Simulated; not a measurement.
# Fe_Al (+1) in a 54-atom cell of AlN (F-43m), part 2 of 2

How does the lattice of AlN (F-43m) respond to Fe_Al at charge +1, and which states lie at the filling edge? The model is a cell of 54 host atoms with 1 Al taken out and 1 Fe put in.

Plane-wave PAW DFT, r2SCAN; relaxation and single points of a defect supercell at fixed charge in a uniform background.

So far: Starting point; Geometry, r2SCAN.

### 3. Levels and charges at this geometry

Level of this step: plane-wave PAW DFT, r2SCAN; single point of a charged defect supercell on the structure relaxed with r2SCAN; PAW set soft_1.

Defect states can disperse in a cell of this size, so the energy is taken again at a 2×2×2 shifted mesh, on the relaxed structure. This run also reports how far each state near the gap is spread, and the spin density at the nuclei.

The sampling is now a 2×2×2 shifted mesh.

qp1_M4.point/input.yaml reads:

```yaml
crystal:
  checkpoint: "../qp1_M4.relax.run"
  host: checkpoint
total_charge: 1
basis:
  ecutwfc: 500
  xc_grid: 2
hamiltonian:
  xc: r2scan
  pseudopotentials: { kind: paw, paw: { folder: soft_1 } }
kpoints:
  mp_grid: { grid: [2, 2, 2], shift: [0.5, 0.5, 0.5] }
magnetization:
  spin_polarized: true
  initial_magnetization: 4
  spin_locking: { lock_magnetization: hard }
scf:
  occupations: { method: fermi_dirac, width: 0.01 }
  max_iter: 100
output:
  forces: true
  eigenvalues: true
  charged_corrections:
    epsilon: 4.64
    static_epsilon: 8.51
    defect_position: [0.333333, 0.666667, 0.666667]
  eigenstates: { localisation: true }
  populations: true
  efg: {}
checkpoint:
  read: "../qp1_M4.relax.run"
  write: "../qp1_M4.point.run"
  compress: false
  write_wavefunctions: false
  write_every: 100000
```

Command:

```
$ dft run input.yaml --threads 4 --pin off --max-ram 7536MiB --backend cpu --events-out ev --progress --plain --runs-dir out
```

Numbers of over 12 decimals in the logs are rounded to 6 here.

What it wrote:

```text
[...]
crystal.checkpoint: the structure is that of <dir>, a `relax` run, at its step 8: its result, under r2scan at a charge of 1 e; 54 atoms read, 1 with a starting moment; crystal.structure_sha256 for this input is
[...]
Crystal: 54 atoms, lattice volume = 563.102 Å³
Basis set: ecut = 500 eV, 14331 PW (Γ), exchange–correlation on 144×144×144 points (8 copies of the dense FFT grid, shifted against one another)
Bands: 170, of which v1, the nominal top of the filled ones, is band 114 counted from 1 (113 counted from 0)
Symmetry: 1 space group operations
[...]
k-points: 4 of 8 (time reversal used)
[...]
Stability of the state it starts from, as read at its close in the collinear treatment: not read, because the mixer in use, unlike msr1, does not test its closes by its own steps (another_mixer); its run was given moments
Starting moments: Σ|m| = 4 μB on 1 of 54 sites; this step starts from the density that it was given
[...]
SCF iter  11: F=-29017.389602 eV  HF=-29017.389602 eV  |F-HF|=3.85e-8  |Δ(HF+E_count)|=   1.92e-7  Δρ=2.51e-6 (↑2.51e-6 ↓2.51e-6)  dr2=6.77e-8  dr2_τ=1.54e-9  dr2_m=1.99e-9  M=4.000 μB ∫|m|=4.330 μB  ethr=4.39e-11  ⟨swp⟩=14.5  Hψ=7483  notcnv=0
SCF 1 converged in 11 iterations: F = -29017.389602 eV  dr2 = 6.77e-8
[...]
this state was not tested for a lower state beside it, because the mixer in use, unlike msr1, does not test its closes by its own steps (another_mixer; see scf.mixing.algorithm and scf.lower_state_search)
SCF converged after 11 iterations
Magnetization: 4.0000 μB (116.0000 up, 112.0000 down)
Absolute magnetization: 4.3346 μB (∫|ρ↑−ρ↓|, with the PAW one-centre terms)
[...]
Per-site moments (μB) at R_I (Å): [(1.433495704452862e-5, 0.778705), (-0.000352824, 0.777970), (4.5256366438793034e-5, 0.778051), [... 51 left out ...]
Free energy (F): -29017.389602 eV
[...]
Internal energy: -29017.389021 eV  (E = F + TS)
E sigma→0 (E₀):  -29017.389312 eV
Entropy (-TS):   -0.000581 eV (-0.011 meV/atom)
Fermi energy:    7.542890 (↑ 7.542890, ↓ 7.981975) eV
[...]
--- Forces (eV/Å), atoms counted from 1 ---
  atom   1  Al     0.01463882     0.02544648     0.03243995
  atom   2  N     -0.04345503    -0.02424789    -0.02875840
  [... 2 atoms left out ...]
  atom   5  Al     0.02672148     0.08829131    -0.17441190
  [... 7 atoms left out ...]
  atom  13  Al     0.01571626    -0.13282694     0.08960874
  [... 4 atoms left out ...]
  atom  18  N      0.07928815    -0.11109256    -0.03129351
  [... 4 atoms left out ...]
  atom  23  Al     0.08971339     0.01076248    -0.00604700
  [... 6 atoms left out ...]
  atom  30  N     -0.26967653    -0.08601370     0.14078566
  atom  31  Al     0.08017027     0.00894693     0.00004985
  [... 2 atoms left out ...]
  atom  34  N     -0.18789030     0.13870657    -0.13823936
  atom  35  Fe     0.07578812     0.09625246     0.13408323
  atom  36  N     -0.02604723    -0.05397542    -0.03973372
  [... 10 atoms left out ...]
  atom  47  Al     0.00840438     0.05236062    -0.06204230
  [... 7 atoms left out ...]
  max |Σ_I F_I| component: 2.19e-2 eV/Å
--- PAW observables at the nuclei: V_zz in 10²¹ V/m², potentials from the cell's mean, atoms counted from 1 ---
  [... 8 lines on atoms farther from the defect left out ...]
  atom   5  Al V_zz =    +1.654227   η = 0.3683   by run symmetry: allowed
            electrostatic potential = -1230.797789 V   contact ρ = 10108.232800 e/Å³   contact ρ_s (e/Å³): all electrons +0.163960, valence +0.158778
  [... 14 lines on atoms farther from the defect left out ...]
  atom  13  Al V_zz =    +1.593675   η = 0.3439   by run symmetry: allowed
[...]
atom  18  N  V_zz =    +3.809499   η = 0.2265   by run symmetry: allowed
[...]
atom  23  Al V_zz =    +0.775932   η = 0.3400   by run symmetry: allowed
[...]
atom  30  N  V_zz =    +3.095747   η = 0.2301   by run symmetry: allowed
[...]
atom  31  Al V_zz =    +0.763691   η = 0.2997   by run symmetry: allowed
[...]
atom  34  N  V_zz =    +3.017037   η = 0.2340   by run symmetry: allowed
[...]
atom  35  Fe V_zz =    -4.507251   η = 0.5190   by run symmetry: allowed
[...]
atom  36  N  V_zz =    +0.833362   η = 0.1301   by run symmetry: allowed
[...]
atom  47  Al V_zz =    +1.394691   η = 0.3503   by run symmetry: allowed
[...]
--- Charged-cell corrections in eV (Makov–Payne, q = +1.000 e, ε = 4.640 of the electrons, 8.510 with the ions) ---
[...]
E_corr1          = +0.542727  (monopole, q²α_M/2εL)
  F Makov-Payne    = n/a  (the rows are of the electrons' constant alone; dft place-levels tells what screens the charge)
[...]
--- Band table (eV; the first three rows and the last of 8) ---
[...]
[... further k-points left out ...]
--- Löwdin populations: 54 sites ---
  site symbol       q [e]    m [muB]
     0     Al      1.8760    -0.0002
     1      N      6.0405    -0.0004
  [... 2 atoms left out ...]
     4     Al      1.8962     0.0120
  [... 7 atoms left out ...]
    12     Al      1.8951     0.0121
  [... 4 atoms left out ...]
    17      N      5.9181     0.0611
  [... 4 atoms left out ...]
    22     Al      1.8946     0.0057
  [... 6 atoms left out ...]
    29      N      5.9465     0.0994
    30     Al      1.8941     0.0057
  [... 2 atoms left out ...]
    33      N      5.9525     0.1019
    34     Fe     14.5282     3.3685
    35      N      6.0066     0.2353
  [... 10 atoms left out ...]
    46     Al      1.8988     0.0106
  [... 7 atoms left out ...]
  spilling = 0.007645 (of n_electrons = 228.000000)
```

The job ended after 93 s (4 threads of Arm Neoverse V2, shared host; peak memory 3 GiB).

Under r2SCAN at a 2×2×2 shifted mesh the largest force component on this structure is 0.27 eV/Å, so it isn't at rest in these settings.

States next to the filling edge at the first k-point, on the run's own zero (eigenstates.tsv). The participation number counts the atoms that a state is spread over, of 54; bands count from 0.

| spin | band | energy (eV) | occupation | participation | largest share on | share |
| --- | --- | --- | --- | --- | --- | --- |
| down | 106 | 6.456 | 1.00 | 25.3 | N10 | 0.10 |
| down | 107 | 6.485 | 1.00 | 29.1 | N6 | 0.05 |
| down | 108 | 6.557 | 1.00 | 30.4 | N38 | 0.06 |
| down | 109 | 6.564 | 1.00 | 30.5 | N38 | 0.06 |
| down | 110 | 6.792 | 1.00 | 26.0 | N2 | 0.06 |
| down | 111 | 6.793 | 1.00 | 26.1 | N40 | 0.07 |
| down | 112 | 9.173 | 0.00 | 1.7 | Fe35 | 0.77 |
| down | 113 | 9.178 | 0.00 | 1.6 | Fe35 | 0.78 |
| down | 114 | 9.650 | 0.00 | 2.7 | Fe35 | 0.59 |
| down | 115 | 9.727 | 0.00 | 2.6 | Fe35 | 0.60 |
| down | 116 | 9.765 | 0.00 | 2.6 | Fe35 | 0.60 |
| up | 109 | 6.495 | 1.00 | 23.1 | N10 | 0.08 |
| up | 110 | 6.581 | 1.00 | 28.8 | N36 | 0.07 |
| up | 111 | 6.590 | 1.00 | 28.5 | N36 | 0.06 |
| up | 112 | 6.773 | 1.00 | 24.4 | N40 | 0.07 |
| up | 113 | 6.775 | 1.00 | 24.5 | N2 | 0.07 |
| up | 114 | 7.322 | 1.00 | 5.6 | Fe35 | 0.28 |
| up | 115 | 7.580 | 0.03 | 6.3 | Fe35 | 0.26 |
| up | 116 | 7.775 | 0.00 | 6.0 | Fe35 | 0.28 |
| up | 117 | 12.055 | 0.00 | 50.0 | Al9 | 0.03 |
| up | 118 | 12.098 | 0.00 | 49.5 | Al9 | 0.03 |
| up | 119 | 12.101 | 0.00 | 49.1 | Al9 | 0.03 |

Under r2SCAN at the first k-point of a 2×2×2 shifted mesh, the highest filled state is spin up, spread over 6 of 54 atoms, and the lowest empty one, 0.26 eV above it, is spin up, spread over 6 of 54 atoms.

Löwdin populations of the atoms near the centre, and their excess over far atoms of the same element, which can also hold differences between inequivalent host sites (the log counts sites from 0):

| atom | distance from the centre (Å) | electrons | excess |
| --- | --- | --- | --- |
| Fe35 | 0.02 | 14.528 | - |
| N18 | 1.89 | 5.918 | -0.118 |
| N30 | 1.91 | 5.946 | -0.090 |
| N36 | 1.91 | 6.007 | -0.030 |
| N34 | 1.92 | 5.952 | -0.084 |
| Al31 | 3.09 | 1.894 | 0.017 |
| Al23 | 3.10 | 1.895 | 0.017 |
| Al13 | 3.10 | 1.895 | 0.018 |

The largest moments in the atoms' spheres: Fe35 3.09, N36 0.14, N34 0.06, N30 0.06, N18 0.03, N42 -0.02 μB.

Contact couplings A = (2/3) μ0 ge μB gN μN ρs / (2S h), for each element's most abundant magnetic isotope:

| atom | isotope | distance from the centre (Å) | contact spin density (e/Å³) | A (MHz) |
| --- | --- | --- | --- | --- |
| Fe35 | 57Fe | 0.02 | -1.71 | -9.2 |
| Al13 | 27Al | 3.10 | 0.166 | 7.2 |
| Al5 | 27Al | 3.10 | 0.164 | 7.1 |
| N36 | 14N | 1.91 | 0.567 | 6.8 |
| Al17 | 27Al | 3.13 | 0.154 | 6.7 |
| Al47 | 27Al | 3.10 | 0.149 | 6.4 |
| Al25 | 27Al | 3.12 | 0.147 | 6.3 |
| Al51 | 27Al | 3.11 | 0.146 | 6.3 |
| Al29 | 27Al | 3.12 | 0.144 | 6.2 |
| Al21 | 27Al | 3.13 | 0.142 | 6.1 |

From the caveats of place-levels on the r2SCAN run of this state at a 2×2×2 shifted mesh, each cut to its opening words:

- charge +1 (4 μB): its alignment with the host at atomic sites is doubtful: the mean over the far sites moves by -0.1291 eV from their farther parts to their nearer, more than [...]
- charge +1 (4 μB): flagged: stability check not made

### 4. Results

```yaml
charge: +1
total_moment: 4.00 μB, locked in the input
energy_gained_in_the_first_finished_relaxation_of_this_state_as_set_up: 1.72 eV, from the randomly displaced start
largest_displacement_from_the_ideal_sites: 0.06 Å
neighbours_of_fe35: N 1.88, N 1.90, N 1.91, N 1.93, Al 3.10, Al 3.10, Al 3.10, Al 3.10, Al 3.10, Al 3.11, Al 3.11, Al 3.11, Al 3.12, Al 3.12 Å
correction_by_place_levels_image_charge_and_alignment_r2scan: 0.43 eV
move_of_fe35_off_its_site: 0.02 Å
highest_filled_state_at_the_first_k_point: spin up, spread over 6 of 54 atoms
lowest_empty_state_at_the_first_k_point: 0.26 eV above it, spin up, spread over 6 of 54 atoms
largest_moment_in_an_atom_s_sphere: 3.09 μB on Fe35
```

At charge +1 the cell relaxes by 1.72 eV from its start (a figure that depends in part on that start) in its first finished relaxation; after the last one (r2SCAN) atoms stand up to 0.06 Å from the ideal sites; at the first k-point the highest filled state is spread over 6 of 54 atoms and the lowest empty one lies 0.26 eV above it. place-levels (r2SCAN) holds charge +1 at 4 μB (lowest), 0 μB (0.52 eV over the lowest) and 2 μB (0.76 eV over the lowest), and puts (+1/0) at 0.48 eV above the valence top, with a gap of 3.92 eV. The energy fell by 1.723 eV from the randomly displaced start; against the sites as typed, Al17 ends farthest off, by 0.06 Å, once the mean shift is taken out. Against a neutral run at the same places, place-levels reads the difference in charge as narrow (1.09 Å where it is widest against the cell, wide from 1.31 Å); the carrier so read can be that of either run. Limits: r2SCAN makes the gap too small and tends to spread out bound carriers; force components of up to 0.27 eV/Å remain in a run at the final settings.

[Logs are printed without paths, hosts, clocks, repeated set-up lines and the standing remarks that a program may print on its own settings, such as how far it seeks lower states.]

[Hosts, paths, dates, database ids (printed as entryN), source tags and the programs' standing remarks are cut or masked in the printed files.]

[A defect's name tells the site on which it was built; relaxed atoms can leave that site.]

[For some hosts the program warned that the k-mesh of the response run may be too coarse for force constants and the static dielectric constant; such warnings are not shown here.]
